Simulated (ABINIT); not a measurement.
**How the form of the self-energy moves the gap of In2S3 (R-3c)**

How much does the gap of In2S3 (R-3c) depend on the approximation to the self-energy?

Program: ABINIT 10.8.3. Level of theory: PBEsol and many-body steps on it, plane waves. Results are calculated unless marked as measured.

## 1. The starting structure

It takes space group R-3c (No. 167, trigonal). The conventional cell has a = 6.561 Å, b = 6.561 Å, c = 17.570 Å, α = 90.00°, β = 90.00°, γ = 120.00°. Nearest to In lie 6 S at 2.51 to 2.75 Å. Nearest to S lie 4 In at 2.51 to 2.75 Å. Farther neighbours and most contacts between anions are not listed.

The cell and positions come from the Crystallography Open Database and are kept as given unless a step says otherwise.

## 2. Empty states on the mesh, 2×2×2 mesh, 380 bands

This step: ABINIT 10.8.3; DFT, PBEsol, plane waves, norm-conserving pseudopotentials.

The sums over transitions need many empty states on a uniform mesh; this step solves for them.

Input file run.abi:

```
acell 3*1.0 Angstrom
rprim 
  3.280500000020 1.893997558088 5.856666666700
  -3.280500000020 1.893997558088 5.856666666700
  0.000000000000 -3.787995116177 5.856666666700
ntypat 2
znucl 49 16
natom 10
typat 1 1 1 1 2 2 2 2 2 2
xred 
  0.355000000000 0.355000000000 0.355000000000
  0.145000000000 0.145000000000 0.145000000000
  0.645000000000 0.645000000000 0.645000000000
  0.855000000000 0.855000000000 0.855000000000
  0.560000000000 0.940000000000 0.250000000000
  0.250000000000 0.560000000000 0.940000000000
  0.940000000000 0.250000000000 0.560000000000
  0.440000000000 0.060000000000 0.750000000000
  0.750000000000 0.440000000000 0.060000000000
  0.060000000000 0.750000000000 0.440000000000
pp_dirpath "pseudos"
pseudos "In.upf, S.upf"
ecut 31
ngkpt 2 2 2
nshiftk 1
shiftk 0 0 0
kptopt 1
chksymbreak 0
iscf -2
irdden 1
istwfk *1
nband 380
nbdbuf 34
tolwfr 1e-09
nstep 60
prtvol 0
indata_prefix "in"
outdata_prefix "out"
tmpdata_prefix "tmp"
```

The run is started by

```sh
> OMP_NUM_THREADS=1 mpirun -n 8 abinit run.abi > log
```

Numbers of over 12 decimals in the logs are rounded to 6 here.

The program printed:

```text
.Version 10.8.3 of ABINIT. v10.8.2 released Aug 2026.

 Symmetries : space group R-3 c (#167); Bravais hR (rhombohedral)
[... echo of the input left out ...]
== DATASET  1 ==================================================================
-   mpi_nproc: 8, omp_nthreads: 1 (-1 if OMP is not activated)
-    --> not optimal distribution: autoparal keyword recommended in input file <--

--- !DatasetInfo
iteration_state: {dtset: 1, }
dimensions: {natom: 10, nkpt: 4, mband: 380, nsppol: 1, nspinor: 1, nspden: 1, mpw: 12219, }
cutoff_energies: {ecut:  31.0, pawecutdg:  -1.0, }
[...]
2.56941    2.57588    2.59149    2.60973    2.60973    2.62970    2.62972    2.63297
   2.63469    2.64560    2.64593    2.65658    2.66421    2.66515    2.67029    2.67532
   2.67745    2.69422    2.69701    2.70232
 prteigrs : prtvol=0 or 1, do not print more k-points.

== END DATASET(S) ==============================================================
================================================================================

 -outvars: echo values of variables after computation  --------
            nband         380
             nkpt           4
          spgroup         167
 [... the other variables as echoed above ...]

 Calculation completed.
```

The job ended after 5.6 min (8 MPI ranks of AMD EPYC 9R45, shared host; peak memory 1.2 GiB).

Numbers from this step:

```yaml
gap: 0.6106 eV
k_of_the_valence_top: 0.5, 0, 0
k_of_the_conduction_bottom: 0, 0, 0
least_direct_gap: 0.6857 eV
k_points_computed: 4
lowest_point_of_the_top_converged_band_above_the_valence_top: 62.9810 eV
```

On this mesh the gap is 0.611 eV.

The density comes from a self-consistent run that is not shown.

## 3. Screening, 2×2×2 mesh, 346 bands, screening to 152.4 eV

The RPA dielectric matrix is built and inverted for each q.

This step: RPA screening on PBEsol, plane waves, norm-conserving pseudopotentials.

Edit run.abi of step 2 so:

```diff
@@ -28,10 +28,11 @@
 chksymbreak 0
-iscf -2
-irdden 1
 istwfk *1
-nband 380
-nbdbuf 34
-tolwfr 1e-09
-nstep 60
-prtvol 0
+occopt 1
+irdwfk 1
+optdriver 3
+nband 346
+ecuteps 5.6
+inclvkb 2
+awtr 1
+symchi 1
 indata_prefix "in"
```

The program printed:

```text
.Version 10.8.3 of ABINIT. v10.8.2 released Aug 2026.

 Symmetries : space group R-3 c (#167); Bravais hR (rhombohedral)
[... echo of the input left out ...]
== DATASET  1 ==================================================================
-   mpi_nproc: 8, omp_nthreads: 1 (-1 if OMP is not activated)

--- !DatasetInfo
iteration_state: {dtset: 1, }
dimensions: {natom: 10, nkpt: 4, mband: 346, nsppol: 1, nspinor: 1, nspden: 1, mpw: 12219, }
cutoff_energies: {ecut:  31.0, pawecutdg:  -1.0, }
electrons: {nelect:   8.80000000E+01, charge:   0.00000000E+00, occopt:   1.00000000E+00, tsmear:   1.00000000E-02, }

 SCREENING: Calculation of the susceptibility and dielectric matrices

 Based on a program developped by R.W. Godby, V. Olevano, G. Onida, and L. Reining.
 Incorporated in ABINIT by V. Olevano, G.-M. Rignanese, and M. Torrent.
.Using double precision arithmetic ; gwpc =  8

[... cell and pseudopotentials left out ...]
--------------------------------------------------------------------------------

 ==== K-mesh for the wavefunctions ====
 Number of points in the irreducible wedge :     4
[... list of points left out ...]
 Together with 12 symmetry operations and time-reversal symmetry
 yields     8 points in the full Brillouin Zone.

 ==== Q-mesh for the screening function ====
 Number of points in the irreducible wedge :     4
[... list of points left out ...]
 Together with 12 symmetry operations and time-reversal symmetry
 yields     8 points in the full Brillouin Zone.

 setmesh: FFT mesh size selected  =    48x   48x   48
          total number of points  =       110592

 vcoul_init : cutoff-mode = AUXILIARY_FUNCTION
 q-points for optical limit:   1
     1)      0.000010    0.000020    0.000030

- screening: taking advantage of time-reversal symmetry
- Maximum band index for partially occupied states nbvw = 44
- Remaining bands to be divided among processors   nbcw = 302
- Number of bands treated by each node ~37

 Number of electrons calculated from density =   88.0000; Expected =   88.0000
 average of density, n =  0.059726
 r_s =    1.5870
 omega_plasma =   23.5743 [eV]

 calculating chi0 at frequencies [eV] :
  1    0.000000E+00    0.000000E+00
  2    0.000000E+00    2.357426E+01

--------------------------------------------------------------------------------
  q-point number  1        q = ( 0.000000, 0.000000, 0.000000) [r.l.u.]
--------------------------------------------------------------------------------
[... chi0 elements left out ...]
 For q-point:  0.000010 0.000020 0.000030
  dielectric constant =  41.6978
  dielectric constant without local fields =  43.8355

  Average fulfillment of the sum rule on Im[epsilon] for q-point    1 :     79.30  [%]
[... wings left out ...]
  q-point number  2        q = ( 0.500000, 0.000000, 0.000000) [r.l.u.]
--------------------------------------------------------------------------------
[... chi0 elements left out ...]
  Average fulfillment of the sum rule on Im[epsilon] for q-point    2 :     85.22  [%]

 [... 2 further q-points ...]
```

Wall time 2.5 min (8 MPI ranks); peak memory 6.7 GiB.

This step gave:

- ε∞ with local fields, on this mesh, along the program's q direction: 41.70
- the same without local fields: 43.84
- plasma frequency: 23.57 eV
- plane waves in the screening matrix: 941

Local fields lower ε∞ by 5 %. On a Γ-centred mesh this coarse the value itself is usually too large, while a short band sum pulls it down.

## 4. G0W0, Godby-Needs plasmon pole

The self-energy is evaluated for the states that the input lists, and the levels follow from it, in one-shot runs by the linearised quasiparticle equation.

This step: G0W0 on PBEsol, plane waves, norm-conserving pseudopotentials.

Edit run.abi of step 3 so:

```diff
@@ -31,8 +31,17 @@
 irdwfk 1
-optdriver 3
+optdriver 4
 nband 346
+gwcalctyp 0
+ecutsigx 31
+symsigma 1
+nkptgw 2
+kptgw 
+  0.5000000000 0.0000000000 0.0000000000
+  0.0000000000 0.0000000000 0.0000000000
+bdgw 
+  43 46
+  43 46
 ecuteps 5.6
-inclvkb 2
-awtr 1
-symchi 1
+irdscr 1
+ppmodel 1
 indata_prefix "in"
```

The program printed:

```text
.Version 10.8.3 of ABINIT. v10.8.2 released Aug 2026.

 Symmetries : space group R-3 c (#167); Bravais hR (rhombohedral)
[... echo of the input left out ...]
== DATASET  1 ==================================================================
-   mpi_nproc: 8, omp_nthreads: 1 (-1 if OMP is not activated)

--- !DatasetInfo
iteration_state: {dtset: 1, }
dimensions: {natom: 10, nkpt: 4, mband: 346, nsppol: 1, nspinor: 1, nspden: 1, mpw: 12219, }
cutoff_energies: {ecut:  31.0, pawecutdg:  -1.0, }
electrons: {nelect:   8.80000000E+01, charge:   0.00000000E+00, occopt:   1.00000000E+00, tsmear:   1.00000000E-02, }

 SIGMA: Calculation of the GW corrections

 Based on a program developped by R.W. Godby, V. Olevano, G. Onida, and L. Reining.
 Incorporated in ABINIT by V. Olevano, G.-M. Rignanese, and M. Torrent.
.Using double precision arithmetic ; gwpc =  8

[... cell and pseudopotentials left out ...]
--------------------------------------------------------------------------------

 ==== K-mesh for the wavefunctions ====
 Number of points in the irreducible wedge :     4
[... list of points left out ...]
 Together with 12 symmetry operations and time-reversal symmetry
 yields     8 points in the full Brillouin Zone.

 ==== Q-mesh for screening function ====
 Number of points in the irreducible wedge :     4
[... list of points left out ...]
 Together with 12 symmetry operations and time-reversal symmetry
 yields     8 points in the full Brillouin Zone.

 vcoul_init : cutoff-mode = AUXILIARY_FUNCTION
 q-points for optical limit:   1
     1)      0.000010    0.000020    0.000030
 setmesh: FFT mesh size selected  =    72x   72x   72
          total number of points  =       373248

 Number of electrons calculated from density =   88.0000; Expected =   88.0000
 average of density, n =  0.059726
 r_s =    1.5870
 omega_plasma =   23.5743 [eV]

 === KS Band Gaps ===
  >>>> For spin  1
   Minimum direct gap =   0.6855 [eV], located at k-point      :   0.0000  0.0000  0.0000
   Fundamental gap    =   0.6104 [eV], Top of valence bands at :   0.5000  0.0000  0.0000
                                       Bottom of conduction at :   0.0000  0.0000  0.0000
 SIGMA fundamental parameters:
 PLASMON POLE MODEL  1
 number of plane-waves for SigmaX                12219
 number of plane-waves for SigmaC and W            941
 number of plane-waves for wavefunctions         12219
 number of bands                                   346
 number of independent spin polarizations            1
 number of spinorial components                      1
 number of k-points in IBZ                           4
 number of q-points in IBZ                           4
 number of symmetry operations                      12
 number of k-points in BZ                            8
 number of q-points in BZ                            8
 number of frequencies for dSigma/dE                 9
 frequency step for dSigma/dE [eV]                0.25
 number of omega for Sigma on real axis              0
 max omega for Sigma on real axis  [eV]           0.00
 zcut for avoiding poles [eV]                     0.10

 EPSILON^-1 parameters (SCR file):
 dimension of the eps^-1 matrix on file            941
 dimension of the eps^-1 matrix used               941
 number of plane-waves for wavefunctions         12219
 number of bands                                   346
 number of q-points in IBZ                           4
 number of frequencies                               2
 number of real frequencies                          1
 number of imag frequencies                          1

 matrix elements of self-energy operator (all in [eV])

 Perturbative Calculation

--- !SelfEnergy_ee
iteration_state: {dtset: 1, }
kpoint     : [   0.500,    0.000,    0.000, ]
spin       : 1
KS_gap     :    2.398
QP_gap     :    2.855
Delta_QP_KS:    0.457
data: !SigmaeeData |
     Band     E0 <VxcDFT>   SigX SigC(E0)      Z dSigC/dE  Sig(E)    E-E0       E
       43   4.173 -13.255 -15.488   2.080   0.770  -0.299 -13.372  -0.118   4.055
       44   4.173 -13.255 -15.488   2.080   0.770  -0.299 -13.372  -0.118   4.055
       45   6.570 -12.226  -8.492  -3.305   0.793  -0.262 -11.886   0.339   6.910
       46   6.570 -12.226  -8.492  -3.305   0.793  -0.262 -11.886   0.339   6.910

--- !SelfEnergy_ee
iteration_state: {dtset: 1, }
kpoint     : [   0.000,    0.000,    0.000, ]
spin       : 1
KS_gap     :    0.685
QP_gap     :    1.213
Delta_QP_KS:    0.528
data: !SigmaeeData |
     Band     E0 <VxcDFT>   SigX SigC(E0)      Z dSigC/dE  Sig(E)    E-E0       E
       43   4.098 -13.116 -15.484   2.139   0.769  -0.301 -13.292  -0.176   3.921
       44   4.098 -13.116 -15.484   2.139   0.769  -0.301 -13.292  -0.176   3.921
       45   4.783 -12.975  -9.150  -3.383   0.795  -0.257 -12.624   0.351   5.135
       46   6.558 -12.534  -9.099  -3.079   0.786  -0.272 -12.254   0.280   6.838

== END DATASET(S) ==============================================================
================================================================================

 -outvars: echo values of variables after computation  --------
           etotal      0.0000000000E+00
            nband         346
             nkpt           4
          spgroup         167
 [... the other variables as echoed above ...]

 Calculation completed.
```

The job ended after 52 s (8 MPI ranks; peak memory 5.6 GiB; 6.9 min of CPU time).

Numbers from this step:

| Property | Result |
| --- | --- |
| G0W0 gap on the points computed | 1.08 eV |
| starting gap on the mesh | 0.6106 eV |
| k of the valence top | 0.5, 0, 0 |
| k of the conduction bottom | 0, 0, 0 |
| Z at the valence top | 0.77 |
| Z at the conduction bottom | 0.795 |
| least direct G0W0 gap on the computed points | 1.214 eV |

The gap on the mesh goes from 0.61 eV to 1.08 eV, a correction of +0.47 eV.

## 5. G0W0, Hybertsen-Louie plasmon pole

Edit run.abi of step 4 so:

```diff
@@ -45,3 +45,3 @@
 irdscr 1
-ppmodel 1
+ppmodel 2
 indata_prefix "in"
```

The program printed:

```text
.Version 10.8.3 of ABINIT. v10.8.2 released Aug 2026.

 Symmetries : space group R-3 c (#167); Bravais hR (rhombohedral)
[... echo of the input left out ...]
== DATASET  1 ==================================================================
-   mpi_nproc: 8, omp_nthreads: 1 (-1 if OMP is not activated)

--- !DatasetInfo
iteration_state: {dtset: 1, }
dimensions: {natom: 10, nkpt: 4, mband: 346, nsppol: 1, nspinor: 1, nspden: 1, mpw: 12219, }
cutoff_energies: {ecut:  31.0, pawecutdg:  -1.0, }
electrons: {nelect:   8.80000000E+01, charge:   0.00000000E+00, occopt:   1.00000000E+00, tsmear:   1.00000000E-02, }

 SIGMA: Calculation of the GW corrections

 Based on a program developped by R.W. Godby, V. Olevano, G. Onida, and L. Reining.
 Incorporated in ABINIT by V. Olevano, G.-M. Rignanese, and M. Torrent.
.Using double precision arithmetic ; gwpc =  8

[... cell and pseudopotentials left out ...]
--------------------------------------------------------------------------------

 ==== K-mesh for the wavefunctions ====
 Number of points in the irreducible wedge :     4
[... list of points left out ...]
 Together with 12 symmetry operations and time-reversal symmetry
 yields     8 points in the full Brillouin Zone.

 ==== Q-mesh for screening function ====
 Number of points in the irreducible wedge :     4
[... list of points left out ...]
 Together with 12 symmetry operations and time-reversal symmetry
 yields     8 points in the full Brillouin Zone.

 vcoul_init : cutoff-mode = AUXILIARY_FUNCTION
 q-points for optical limit:   1
     1)      0.000010    0.000020    0.000030
 setmesh: FFT mesh size selected  =    72x   72x   72
          total number of points  =       373248

 Number of electrons calculated from density =   88.0000; Expected =   88.0000
[...]
number of omega for Sigma on real axis              0
 max omega for Sigma on real axis  [eV]           0.00
 zcut for avoiding poles [eV]                     0.10

 EPSILON^-1 parameters (SCR file):
 dimension of the eps^-1 matrix on file            941
 dimension of the eps^-1 matrix used               941
 number of plane-waves for wavefunctions         12219
 number of bands                                   346
 number of q-points in IBZ                           4
 number of frequencies                               2
 number of real frequencies                          1
 number of imag frequencies                          1

 matrix elements of self-energy operator (all in [eV])

 Perturbative Calculation

--- !SelfEnergy_ee
iteration_state: {dtset: 1, }
kpoint     : [   0.500,    0.000,    0.000, ]
spin       : 1
KS_gap     :    2.398
QP_gap     :    2.902
Delta_QP_KS:    0.505
data: !SigmaeeData |
     Band     E0 <VxcDFT>   SigX SigC(E0)      Z dSigC/dE  Sig(E)    E-E0       E
       43   4.173 -13.255 -15.488   1.730   0.816  -0.225 -13.665  -0.410   3.763
       44   4.173 -13.255 -15.488   1.730   0.816  -0.225 -13.665  -0.410   3.763
       45   6.570 -12.226  -8.492  -3.620   0.832  -0.202 -12.131   0.095   6.665
[...]
--- !SelfEnergy_ee
iteration_state: {dtset: 1, }
kpoint     : [   0.000,    0.000,    0.000, ]
spin       : 1
KS_gap     :    0.685
QP_gap     :    1.223
Delta_QP_KS:    0.537
data: !SigmaeeData |
     Band     E0 <VxcDFT>   SigX SigC(E0)      Z dSigC/dE  Sig(E)    E-E0       E
[...]
45   4.783 -12.975  -9.150  -3.742   0.834  -0.199 -12.906   0.069   4.852
       46   6.558 -12.534  -9.099  -3.417   0.827  -0.209 -12.518   0.015   6.573

== END DATASET(S) ==============================================================
================================================================================

 -outvars: echo values of variables after computation  --------
           etotal      0.0000000000E+00
            nband         346
             nkpt           4
          spgroup         167
 [... the other variables as echoed above ...]

 Calculation completed.
```

Run time: 52 s. Hardware: 8 MPI ranks; peak memory 5.2 GiB.

This step gave:

```
G0W0 gap on the points computed              : 1.089 eV
starting gap on the mesh                     : 0.6106 eV
k of the valence top                         : 0.5, 0, 0
k of the conduction bottom                   : 0, 0, 0
Z at the valence top                         : 0.816
Z at the conduction bottom                   : 0.834
least direct G0W0 gap on the computed points : 1.222 eV
```

Against G0W0 in ABINIT (2×2×2 mesh, 346 bands, screening to 152.4 eV, Godby-Needs plasmon pole), the gap moves by +0.009 eV.

## 6. G0W0, von der Linden-Horsch plasmon pole

Edit run.abi of step 5 so:

```diff
@@ -45,3 +45,3 @@
 irdscr 1
-ppmodel 2
+ppmodel 3
 indata_prefix "in"
```

The program printed:

```text
.Version 10.8.3 of ABINIT. v10.8.2 released Aug 2026.

 Symmetries : space group R-3 c (#167); Bravais hR (rhombohedral)
[... echo of the input left out ...]
== DATASET  1 ==================================================================
-   mpi_nproc: 8, omp_nthreads: 1 (-1 if OMP is not activated)

--- !DatasetInfo
iteration_state: {dtset: 1, }
dimensions: {natom: 10, nkpt: 4, mband: 346, nsppol: 1, nspinor: 1, nspden: 1, mpw: 12219, }
cutoff_energies: {ecut:  31.0, pawecutdg:  -1.0, }
[...]
Band     E0 <VxcDFT>   SigX SigC(E0)      Z dSigC/dE  Sig(E)    E-E0       E
[...]
45   4.783 -12.975  -9.150  -3.769   0.836  -0.196 -12.928   0.047   4.830
       46   6.558 -12.534  -9.099  -3.411   0.829  -0.206 -12.514   0.020   6.578

== END DATASET(S) ==============================================================
================================================================================

 -outvars: echo values of variables after computation  --------
           etotal      0.0000000000E+00
            nband         346
             nkpt           4
          spgroup         167
 [... the other variables as echoed above ...]

 Calculation completed.
```

The job ended after 27 s (8 MPI ranks; peak memory 4.7 GiB; 3.6 min of CPU time).

Numbers from this step:

| Property | Result |
| --- | --- |
| G0W0 gap on the points computed | 1.074 eV |
| starting gap on the mesh | 0.6106 eV |
| k of the valence top | 0.5, 0, 0 |
| k of the conduction bottom | 0, 0, 0 |
| least direct G0W0 gap on the computed points | 1.223 eV |

Against G0W0 in ABINIT (2×2×2 mesh, 346 bands, screening to 152.4 eV, Godby-Needs plasmon pole), the gap moves by −0.006 eV.

(Continued in part 2 of 2.)

[Paths, hosts, dates, memory and timing lines, banners, echoed tables and standing remarks are left out of the program output.]

[Logs are printed without paths, hosts, clocks, repeated set-up lines and the standing remarks that a program may print on its own settings, such as how far it seeks lower states.]

[Runs of the session that timed out or met a known fault of the program may be left out.]

[Hosts, paths, dates, database ids (printed as entryN), source tags and the programs' standing remarks are cut or masked in the printed files.]

[G0W0 gaps are taken among the corrected bands and points alone; a level outside them can change the order at an edge.]

[Where the unnamed code stands beside ABINIT at settings called matched, ABINIT's density can come from a denser mesh and the files from another edition; pairs whose starting gaps differed by over 0.03 eV were left out, so agreement reads better than it is.]
